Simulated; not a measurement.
# Au_Al (+1) in a 54-atom cell of AlN (F-43m)

How does the lattice of AlN (F-43m) respond to Au_Al at charge +1, and which states lie at the filling edge? The model is a cell of 54 host atoms with 1 Al taken out and 1 Au put in.

Calculated with an electronic-structure code; plane-wave PAW DFT, r2SCAN; relaxation and single points of a defect supercell at fixed charge in a uniform background.

### 1. The starting structure

The cell holds 54 atoms: 26 Al, 27 N and 1 Au. Its edges and angles: a = 9.269 Å, b = 9.269 Å, c = 9.269 Å, α = 60.0°, β = 60.0°, γ = 60.0°. It derives from AlN (space group F-43m). Nearest the centre at fractional (0.333, 0.667, 0.667): Au35 at 0.00 Å, N34 at 1.89 Å, N30 at 1.89 Å, N18 at 1.89 Å, N36 at 1.89 Å, Al23 at 3.09 Å, Al31 at 3.09 Å, Al5 at 3.09 Å. The cell carries charge +1.

As a file:

```xyz
54
Lattice="0.0000 6.5542 6.5542 6.5542 0.0000 6.5542 6.5542 6.5542 0.0000" Properties=species:S:1:pos:R:3 pbc="T T T"
Al    0.0000    0.0000    0.0000
N     1.0924    1.0924    1.0924
Al    2.1847    2.1847    0.0000
N     3.2771    3.2771    1.0924
Al    4.3695    4.3695    0.0000
N     5.4618    5.4618    1.0924
Al    2.1847    0.0000    2.1847
N     3.2771    1.0924    3.2771
Al    4.3695    2.1847    2.1847
N     5.4618    3.2771    3.2771
Al    6.5542    4.3695    2.1847
N     7.6466    5.4618    3.2771
Al    4.3695    0.0000    4.3695
N     5.4618    1.0924    5.4618
Al    6.5542    2.1847    4.3695
N     7.6466    3.2771    5.4618
Al    8.7389    4.3695    4.3695
N     9.8313    5.4618    5.4618
Al    0.0000    2.1847    2.1847
N     1.0924    3.2771    3.2771
Al    2.1847    4.3695    2.1847
N     3.2771    5.4618    3.2771
Al    4.3695    6.5542    2.1847
N     5.4618    7.6466    3.2771
Al    2.1847    2.1847    4.3695
N     3.2771    3.2771    5.4618
Al    4.3695    4.3695    4.3695
N     5.4618    5.4618    5.4618
Al    6.5542    6.5542    4.3695
N     7.6466    7.6466    5.4618
Al    4.3695    2.1847    6.5542
N     5.4618    3.2771    7.6466
Al    6.5542    4.3695    6.5542
N     7.6466    5.4618    7.6466
Au    8.7389    6.5542    6.5542
N     9.8313    7.6466    7.6466
Al    0.0000    4.3695    4.3695
N     1.0924    5.4618    5.4618
Al    2.1847    6.5542    4.3695
N     3.2771    7.6466    5.4618
Al    4.3695    8.7389    4.3695
N     5.4618    9.8313    5.4618
Al    2.1847    4.3695    6.5542
N     3.2771    5.4618    7.6466
Al    4.3695    6.5542    6.5542
N     5.4618    7.6466    7.6466
Al    6.5542    8.7389    6.5542
N     7.6466    9.8313    7.6466
Al    4.3695    4.3695    8.7389
N     5.4618    5.4618    9.8313
Al    6.5542    6.5542    8.7389
N     7.6466    7.6466    9.8313
Al    8.7389    8.7389    8.7389
N     9.8313    9.8313    9.8313
```

The host's dielectric constants go in as inputs: 4.64 for the electrons alone, 8.51 with the ions, computed on the host (DFPT, PBEsol, on the r2SCAN cell), and a cell off the functional's own equilibrium shifts the ionic part.

The cell's shortest repeat is 9.3 Å.

The run is spin-polarised, with the moment locked to 1 μB.

### 2. Relaxation, r2SCAN

Each atom starts 0.05 Å or so off its site in a random direction: a symmetric start keeps its symmetry, and would miss off-centre moves and Jahn–Teller distortions. Forces are taken at one point at (¼, ¼, ¼). The cell holds 1 electron fewer than the neutral one, with a uniform background that keeps it neutral on the whole. The electron count is odd, so at least one spin is unpaired; this run locks the moment at 1 μB.

The input, qp1_M1.relax/input.yaml:

```yaml
crystal:
  lattice:
    - [0.0, 6.55418986, 6.55418986]
    - [6.55418986, 0.0, 6.55418986]
    - [6.55418986, 6.55418986, 0.0]
  atoms:
    - { symbol: Al, position: [0.0, 0.0, 0.0] }
    - { symbol: "N", position: [0.08333333, 0.08333333, 0.08333333] }
    - { symbol: Al, position: [0.0, 0.0, 0.33333333] }
    - { symbol: "N", position: [0.08333333, 0.08333333, 0.41666667] }
    - { symbol: Al, position: [0.0, 0.0, 0.66666667] }
    - { symbol: "N", position: [0.08333333, 0.08333333, 0.75] }
    - { symbol: Al, position: [0.0, 0.33333333, 0.0] }
    - { symbol: "N", position: [0.08333333, 0.41666667, 0.08333333] }
    - { symbol: Al, position: [0.0, 0.33333333, 0.33333333] }
    - { symbol: "N", position: [0.08333333, 0.41666667, 0.41666667] }
    - { symbol: Al, position: [0.0, 0.33333333, 0.66666667] }
    - { symbol: "N", position: [0.08333333, 0.41666667, 0.75] }
    - { symbol: Al, position: [0.0, 0.66666667, 0.0] }
    - { symbol: "N", position: [0.08333333, 0.75, 0.08333333] }
    - { symbol: Al, position: [0.0, 0.66666667, 0.33333333] }
    - { symbol: "N", position: [0.08333333, 0.75, 0.41666667] }
    - { symbol: Al, position: [0.0, 0.66666667, 0.66666667] }
    - { symbol: "N", position: [0.08333333, 0.75, 0.75] }
    - { symbol: Al, position: [0.33333333, 0.0, 0.0] }
    - { symbol: "N", position: [0.41666667, 0.08333333, 0.08333333] }
    - { symbol: Al, position: [0.33333333, 0.0, 0.33333333] }
    - { symbol: "N", position: [0.41666667, 0.08333333, 0.41666667] }
    - { symbol: Al, position: [0.33333333, 0.0, 0.66666667] }
    - { symbol: "N", position: [0.41666667, 0.08333333, 0.75] }
    - { symbol: Al, position: [0.33333333, 0.33333333, 0.0] }
    - { symbol: "N", position: [0.41666667, 0.41666667, 0.08333333] }
    - { symbol: Al, position: [0.33333333, 0.33333333, 0.33333333] }
    - { symbol: "N", position: [0.41666667, 0.41666667, 0.41666667] }
    - { symbol: Al, position: [0.33333333, 0.33333333, 0.66666667] }
    - { symbol: "N", position: [0.41666667, 0.41666667, 0.75] }
    - { symbol: Al, position: [0.33333333, 0.66666667, 0.0] }
    - { symbol: "N", position: [0.41666667, 0.75, 0.08333333] }
    - { symbol: Al, position: [0.33333333, 0.66666667, 0.33333333] }
    - { symbol: "N", position: [0.41666667, 0.75, 0.41666667] }
    - { symbol: Au, position: [0.33333333, 0.66666667, 0.66666667] }
    - { symbol: "N", position: [0.41666667, 0.75, 0.75] }
    - { symbol: Al, position: [0.66666667, 0.0, 0.0] }
    - { symbol: "N", position: [0.75, 0.08333333, 0.08333333] }
    - { symbol: Al, position: [0.66666667, 0.0, 0.33333333] }
    - { symbol: "N", position: [0.75, 0.08333333, 0.41666667] }
    - { symbol: Al, position: [0.66666667, 0.0, 0.66666667] }
    - { symbol: "N", position: [0.75, 0.08333333, 0.75] }
    - { symbol: Al, position: [0.66666667, 0.33333333, 0.0] }
    - { symbol: "N", position: [0.75, 0.41666667, 0.08333333] }
    - { symbol: Al, position: [0.66666667, 0.33333333, 0.33333333] }
    - { symbol: "N", position: [0.75, 0.41666667, 0.41666667] }
    - { symbol: Al, position: [0.66666667, 0.33333333, 0.66666667] }
    - { symbol: "N", position: [0.75, 0.41666667, 0.75] }
    - { symbol: Al, position: [0.66666667, 0.66666667, 0.0] }
    - { symbol: "N", position: [0.75, 0.75, 0.08333333] }
    - { symbol: Al, position: [0.66666667, 0.66666667, 0.33333333] }
    - { symbol: "N", position: [0.75, 0.75, 0.41666667] }
    - { symbol: Al, position: [0.66666667, 0.66666667, 0.66666667] }
    - { symbol: "N", position: [0.75, 0.75, 0.75] }
  host:
    repeats: [3, 3, 3]
    atoms:
      - { symbol: Al, position: [0.0, 0.0, 0.0] }
      - { symbol: "N", position: [0.25, 0.25, 0.25] }
total_charge: 1
basis:
  ecutwfc: 500
  xc_grid: 2
hamiltonian:
  xc: r2scan
  pseudopotentials: { kind: paw, paw: { folder: soft_1 } }
kpoints:
  mp_grid: { grid: [1, 1, 1], shift: [0.25, 0.25, 0.25] }
magnetization:
  spin_polarized: true
  initial_magnetization: 1
  spin_locking: { lock_magnetization: hard }
scf:
  occupations: { method: fixed }
  max_iter: 100
output:
  forces: true
  charged_corrections:
    epsilon: 4.64
    static_epsilon: 8.51
    defect_position: [0.333333, 0.666667, 0.666667]
relax:
  f_tol: 0.02
  max_steps: 80
  random_displacement: { amplitude: 0.05, seed: 4255 }
checkpoint:
  write: "../qp1_M1.relax.run"
  compress: false
  write_wavefunctions: true
  write_every: 100000
```

The run is started by

```sh
dft run input.yaml --threads 4 --pin off --max-ram 7536MiB --backend cpu --events-out ev --progress --plain --runs-dir out
```

Numbers of over 12 decimals in the logs are rounded to 6 here.

The program printed:

```text
[... repeated set-up lines and file paths are left out, and long positions are rounded to six places ...]
Warning: This run holds its total moment fixed (magnetization.spin_locking.lock_magnetization: hard) and mixes its density by anderson or broyden (scf.mixing.algorithm, typed or taken by auto). [...]
Engine: dft, aarch64-unknown-linux-gnu
Pseudopotentials: kind: paw
Pseudopotential: Al, paw, valence charge 3, recommended cutoff 500 eV (meta_gga), soft_1/Al.paw
Pseudopotential: N, paw, valence charge 5, recommended cutoff 500 eV (meta_gga), soft_1/N.paw
Pseudopotential: Au, paw, valence charge 19, recommended cutoff 500 eV (meta_gga), soft_1/Au.paw
Functional definition: r2SCAN
  parameter k0 = 0.174
  parameter k1 = 0.065
  parameter a1 = 4.9479
  exchange = r2scan_x(k0 = k0, k1 = k1, a1 = a1)
  correlation = r2scan_c
Crystal: 54 atoms, lattice volume = 563.102 Å³
Basis set: ecut = 500 eV, 14331 PW (Γ), exchange–correlation on 144×144×144 points (8 copies of the dense FFT grid, shifted against one another)
Bands: 170, of which v1, the nominal top of the filled ones, is band 116 counted from 1 (115 counted from 0)
Symmetry: 1 space group operations
k-points: 1
Non-local potential: Al, projectors of the file, l = 0: 2, l = 1: 2, l = 2: 1
Non-local potential: N, projectors of the file, l = 0: 2, l = 1: 2, l = 2: 1
Non-local potential: Au, projectors of the file, l = 0: 3, l = 1: 2, l = 2: 2, l = 3: 1
PAW form: soft (Blöchl's): semilocal exchange-correlation on the pseudo side does not see the compensation charge
PAW frozen core: Al, regenerated for the run's functional (the file was generated under x = pbe(κ = 0.804, μ = 0.219515), c = pbe(β = 0.066725))
PAW frozen core: N, regenerated for the run's functional (the file was generated under x = pbe(κ = 0.804, μ = 0.219515), c = pbe(β = 0.066725))
PAW frozen core: Au, regenerated for the run's functional (the file was generated under x = pbe(κ = 0.804, μ = 0.219515), c = pbe(β = 0.066725))
PAW one-centre angular grid: Al, 302 points (default); XC on 160 Gauss nodes
PAW one-centre angular grid: N, 302 points (default); XC on 160 Gauss nodes
PAW one-centre angular grid: Au, 590 points (default); XC on 160 Gauss nodes
Initial density: superposition of atomic densities (chi_scale 0.1, normalization cell, long waves kept (reshape's long-wave potential 0.04 eV rms))
Starting moments: Σ|m| = 1 μB on 54 of 54 sites
Initial wavefunctions: pseudopotential atomic-orbital guess
Functional: x = r2scan, c = r2scan; τ floored in thin density (d = 2e-4 eV/Å³)
SCF iter   1: F=—  HF=-37719.369905 eV  |F-HF|=—  |Δ(HF+E_count)|=         —  Δρ=7.37e-2 (↑7.12e-2 ↓7.37e-2)  dr2=1.49e2  dr2_τ=3.99e0  dr2_m=2.52e-1  M=1.000 μB ∫|m|=1.013 μB  β_m=1.20  ethr=3.10e-3  ⟨swp⟩=5.0  Hψ=1088  notcnv=0  defer=104
preconditioner: auto → Resta (q_TF=auto, 2.352 Å⁻¹)  ε∞=3.4  [insulator: Δε(μ)=0.135 eV  Ē_g=15.105 eV  n_scr=136 (ndim 8)  ℏωp=23.4 eV  f_vac=0.000  ε∞_Penn≈3.4]
spin=Collinear: Resta preconditioning applied to the charge; magnetization (m = ρ↑ − ρ↓) channel mixes plain (no charge-response kernel on spin).
SCF iter   2: F=—  HF=-37689.988168 eV  |F-HF|=—  |Δ(HF+E_count)|=    2.94e1  Δρ=3.69e-2 (↑3.69e-2 ↓3.62e-2)  dr2=3.73e1  dr2_τ=3.91e-1  dr2_m=3.18e-2  M=1.000 μB ∫|m|=1.108 μB  β_m=1.20  ethr=3.10e-3  ⟨swp⟩=3.0  Hψ=596  notcnv=0  defer=105  κ⁻¹=1.0e0(r=1)
SCF iter   3: F=—  HF=-37685.507776 eV  |F-HF|=—  |Δ(HF+E_count)|=    4.48e0  Δρ=1.91e-2 (↑1.88e-2 ↓1.91e-2)  dr2=5.34e0  dr2_τ=5.43e-2  dr2_m=4.69e-2  M=1.000 μB ∫|m|=1.497 μB  β_m=1.20  ethr=3.10e-3  ⟨swp⟩=3.0  Hψ=581  notcnv=0  defer=105  κ⁻¹=6.5e-2(r=2)
SCF iter   4: F=—  HF=-37686.090333 eV  |F-HF|=—  |Δ(HF+E_count)|=   5.83e-1  Δρ=1.31e-2 (↑1.31e-2 ↓1.26e-2)  dr2=1.93e0  dr2_τ=2.91e-2  dr2_m=3.18e-2  M=1.000 μB ∫|m|=2.154 μB  β_m=1.20  ethr=2.31e-3  ⟨swp⟩=2.0  Hψ=361  notcnv=0  defer=105  κ⁻¹=1.1e-2(r=3)
SCF iter   5: F=—  HF=-37686.208101 eV  |F-HF|=—  |Δ(HF+E_count)|=   1.18e-1  Δρ=6.43e-3 (↑6.28e-3 ↓6.43e-3)  dr2=4.19e-1  dr2_τ=1.19e-2  dr2_m=2.67e-2  M=1.000 μB ∫|m|=2.401 μB  β_m=1.20  ethr=8.38e-4  ⟨swp⟩=2.5  Hψ=474  notcnv=0  defer=105  κ⁻¹=5.8e-3(r=4)
SCF iter   6: F=—  HF=-37686.345211 eV  |F-HF|=—  |Δ(HF+E_count)|=   1.37e-1  Δρ=2.75e-3 (↑2.67e-3 ↓2.75e-3)  dr2=8.93e-2  dr2_τ=1.92e-3  dr2_m=2.54e-3  M=1.000 μB ∫|m|=2.351 μB  β_m=1.20  ethr=1.81e-4  ⟨swp⟩=2.0  Hψ=585  notcnv=0  defer=105  κ⁻¹=1.7e-3(r=5)
SCF iter   7: F=—  HF=-37686.374250 eV  |F-HF|=—  |Δ(HF+E_count)|=   2.90e-2  Δρ=9.43e-4 (↑8.60e-4 ↓9.43e-4)  dr2=8.60e-3  dr2_τ=2.01e-4  dr2_m=5.95e-4  M=1.000 μB ∫|m|=2.335 μB  β_m=1.20  ethr=3.86e-5  ⟨swp⟩=2.5  Hψ=479  notcnv=0  defer=105  κ⁻¹=1.7e-4(r=6)
SCF iter   8: F=—  HF=-37686.378357 eV  |F-HF|=—  |Δ(HF+E_count)|=   4.11e-3  Δρ=6.44e-4 (↑6.44e-4 ↓5.92e-4)  dr2=3.82e-3  dr2_τ=7.47e-5  dr2_m=3.01e-4  M=1.000 μB ∫|m|=2.337 μB  β_m=1.20  ethr=3.72e-6  ⟨swp⟩=2.5  Hψ=478  notcnv=0  defer=105  κ⁻¹=1.4e-5(r=7)
SCF iter   9: F=—  HF=-37686.382426 eV  |F-HF|=—  |Δ(HF+E_count)|=   4.07e-3  Δρ=3.07e-4 (↑3.07e-4 ↓2.35e-4)  dr2=7.06e-4  dr2_τ=1.54e-5  dr2_m=9.75e-5  M=1.000 μB ∫|m|=2.353 μB  β_m=1.20  ethr=1.65e-6  ⟨swp⟩=3.0  Hψ=479  notcnv=0  defer=105  κ⁻¹=3.5e-6(r=8)
[...]
relax step   7: F+E_penalty+E_count = -37690.38382717 eV  Δ(F+E_penalty+E_count) = -2.186e-4 eV  max|allowed force component| = 1.633e-2 eV/Å  Δτ_max = 0.0048 Å  (8 SCF iters, accepted)
NSCF: frozen V_eff on 1 k-points
the band table was solved once a step of the walk had ended and its energy, with any forces and stress, was formed, with the checks that follow a solve (1914 applications of the Hamiltonian). They found nothing against the state; [...]
iter 1 solved again at ethr=3.45e-12 eV; its pass at ethr=3.10e-3 eV (dr2=7.98e-9 eV) is discarded
SCF iter   1: F=—  HF=-37690.383827 eV  |F-HF|=—  |Δ(HF+E_count)|=         —  Δρ=9.01e-7 (↑9.01e-7 ↓7.71e-7)  dr2=7.97e-9  dr2_τ=1.44e-10  dr2_m=5.90e-10  M=1.000 μB ∫|m|=2.685 μB  β_m=1.20  ethr=3.45e-12  ⟨swp⟩=1.0  Hψ=948  notcnv=0
SCF iter   2: F=-37690.383827 eV  HF=-37690.383827 eV  |F-HF|=2.55e-9  |Δ(HF+E_count)|=   4.64e-9  Δρ=6.38e-7 (↑6.38e-7 ↓5.49e-7)  dr2=4.66e-9  dr2_τ=6.45e-11  dr2_m=1.52e-10  M=1.000 μB ∫|m|=2.685 μB  ethr=3.45e-12  ⟨swp⟩=2.0  Hψ=579  notcnv=0
SCF 8 converged in 2 iterations: F = -37690.383827 eV  dr2 = 4.66e-9
NSCF: frozen V_eff on 1 k-points
the band table was solved once a step of the walk had ended and its energy, with any forces and stress, was formed, with the checks that follow a solve (1316 applications of the Hamiltonian). They found nothing against the state; [...]
SCF converged after 2 iterations
Stability not checked: this state was not tested for a lower state beside it, because the mixer in use, unlike msr1, does not test its closes by its own steps (another_mixer; see scf.mixing.algorithm and scf.lower_state_search)
Magnetization: 1.0000 μB (116.0000 up, 115.0000 down)
Absolute magnetization: 2.7122 μB (∫|ρ↑−ρ↓|, with the PAW one-centre terms)
Spin contamination: 1.0165 ħ² per cell (⟨S²⟩ above its minimum at these occupations)
Per-site moments (μB) at R_I (Å): [(-8.051481339256039e-6, 0.778973), (-3.605443700326252e-5, 0.777510), (-2.8287639279977095e-5, 0.778733), [... 51 left out ...]
Free energy (F): -37690.383827 eV
Harris-Foulkes:  -37690.383827 eV  (|F-HF|=2.55e-9)
Internal energy: -37690.383827 eV  (E = F + TS)
E sigma→0 (E₀):  -37690.383827 eV
Fermi energy:    7.708627 (↑ 7.708627, ↓ 7.492321) eV
--- Per-component energies (eV) ---
  E_band       = -86.546082
  E_kinetic    = 4804.851736
  E_local      = -9223.440558  (includes V_loc(G=0)·N_el)
  E_nonlocal   = 1268.157531
  E_hartree    = 3685.866304
  E_xc         = -2758.699706
  E_vxc        = -3425.020046  (∫ρ·V_xc dr)
  E_paw        = -25614.112677  (= ΣΔE_a)
  E_vpaw       = -1070.305700  (= ΣTr[D̂ρ^β])
  E_aug_tail   = -0.000265  (compensation charges beyond the density's cutoff)
  E_vtau       = 187.478422  (kinetic-family band-sum trace: ∫τ·v_τ [+ j·A + Jᵃ·Aᵃ] dr)
  E_ewald      = -9850.468684
  E_core_change = -2.537508  (= ΣΔE_core)
  E_smearing   = -0.000000  (= −TS)
  E_closure    = -0.000000  (closes the sum)
  E_deformation_potential = 17.517310  (in the stress; not in F)
  Σ components = -37690.383827   (vs F -37690.383827, Δ=0.00e0)
--- Forces (eV/Å), atoms counted from 1 ---
  atom   1  Al    -0.00032616     0.00020264     0.00167621
  atom   2  N      0.00230195     0.00285282    -0.00328866
  [... 2 atoms left out ...]
  atom   5  Al     0.00225374    -0.00214228     0.00019073
  [... 7 atoms left out ...]
  atom  13  Al     0.00276601     0.00329028    -0.00704862
  [... 4 atoms left out ...]
  atom  18  N      0.00031083     0.00957735     0.00881025
  [... 4 atoms left out ...]
  atom  23  Al    -0.00260274    -0.00160911     0.00344929
  [... 6 atoms left out ...]
  atom  30  N     -0.00829393     0.00136175    -0.00208607
  atom  31  Al    -0.00159715     0.00083174    -0.00240617
  [... 2 atoms left out ...]
  atom  34  N     -0.00599819     0.00317036    -0.00017432
  atom  35  Au     0.01633045    -0.00559093    -0.00083740
  atom  36  N      0.00513756    -0.00364929    -0.00321280
  [... 16 atoms left out ...]
  atom  53  Al    -0.00363070     0.00342703     0.00132214
  [... 1 atom left out ...]
  max |Σ_I F_I| component: 2.72e-2 eV/Å
--- Charged-cell corrections in eV (Makov–Payne, q = +1.000 e, ε = 8.510) ---
  F (periodic)     = -37690.383827  (uncorrected; the corrections below are reported, never added to it)
  E_corr1          = +0.295917  (monopole, q²α_M/2εL)
  F Makov-Payne    = -37690.087910  (F + E_corr1; no measured alignment; for a localised charge, not one spread in a band: unchecked)
  no potential alignment in this run, which stands beside a crystal: run the host's input off dft write-host-input, and read the two finished runs by dft place-levels (neither reads a slab, a wire or a sheet, whose cell leaves a vacuum)
--- Band table (eV) ---
  k-point 0 ↑: bands = ["-100.2964", "-51.1557", "-51.1484", "-50.8891", [... 162 left out ...] "18.5884", "18.5891", "18.6643", "19.1415"]
  k-point 0 ↓: bands = ["-100.1461", "-50.9953", "-50.8432", "-50.8296", [... 162 left out ...] "18.6426", "18.6442", "18.6487", "19.1437"]
--- Relaxed structure (7 steps of the walk, 6 accepted, 0 SCFs on fresh bases) ---
  F+E_penalty+E_count = -37690.38382717 eV   max|allowed force component| = 1.633e-2 eV/Å
  atoms:
    - { symbol: Al, position: [-0.001156, 0.000920, -0.000405] }
    - { symbol: N, position: [0.082786, 0.084137, 0.082771] }
    [... 2 atoms left out ...]
    - { symbol: Al, position: [-0.003246, 0.007981, 0.663578] }
    [... 7 atoms left out ...]
    - { symbol: Al, position: [-0.003244, 0.664972, 0.006550] }
    [... 4 atoms left out ...]
    - { symbol: N, position: [0.051541, 0.761363, 0.759921] }
    [... 4 atoms left out ...]
    - { symbol: Al, position: [0.330566, 0.006819, 0.663954] }
    [... 6 atoms left out ...]
    - { symbol: N, position: [0.426676, 0.386108, 0.760336] }
    - { symbol: Al, position: [0.330561, 0.665219, 0.005546] }
    [... 2 atoms left out ...]
    - { symbol: N, position: [0.426593, 0.761687, 0.384776] }
    - { symbol: Au, position: [0.330455, 0.664148, 0.663029] }
    - { symbol: N, position: [0.425923, 0.760322, 0.759081] }
    [... 16 atoms left out ...]
    - { symbol: Al, position: [0.672274, 0.665171, 0.663892] }
    [... 1 atom left out ...]
```

The job ended after 2.2 min (4 threads of Arm Neoverse V2, shared host; peak memory 1.9 GiB).

Relaxation path:

```tsv
step	energy less that of the first step (eV)	largest force component (eV/Å)
1	0.0000	4.5358
2	-3.2421	1.6432
3	-3.9836	0.2042
4	-3.9805	0.3021
5	-3.9967	0.0868
6	-3.9982	0.0240
7	-3.9984	0.0163
```

Relaxation step 4 was tried and not accepted.

The atoms that moved most (Å, from the sites as typed, ahead of the random displacement, the mean shift of all atoms taken out):

```tsv
atom	dx	dy	dz	length
N34	-0.132	-0.135	0.142	0.236
N30	-0.132	0.143	-0.134	0.236
N18	0.140	-0.134	-0.133	0.235
N36	0.128	0.130	0.129	0.223
Au35	-0.040	-0.033	-0.035	0.062
Al25	0.033	0.034	-0.033	0.058
Al21	0.033	-0.033	0.034	0.058
Al47	-0.032	0.034	0.032	0.056
```

The largest force component ends at 0.0163 eV/Å, within the tolerance of 0.02 eV/Å. The energy fell by 4.00 eV, counted from the randomly displaced start.

Neighbours of Au35 at the end:

```tsv
atom	distance (Å)
N30	2.105
N34	2.107
N18	2.112
N36	2.177
Al29	3.087
Al33	3.088
Al17	3.091
Al47	3.133
Al51	3.133
Al25	3.137
Al21	3.139
Al13	3.140
Al5	3.141
Al53	3.177
Al31	3.180
Al23	3.181
```

(Continued in part 2 of 2.)

[Logs are printed without paths, hosts, clocks, repeated set-up lines and the standing remarks that a program may print on its own settings, such as how far it seeks lower states.]

[Hosts, paths, dates, database ids (printed as entryN), source tags and the programs' standing remarks are cut or masked in the printed files.]

[A defect's name tells the site on which it was built; relaxed atoms can leave that site.]

[For some hosts the program warned that the k-mesh of the response run may be too coarse for force constants and the static dielectric constant; such warnings are not shown here.]
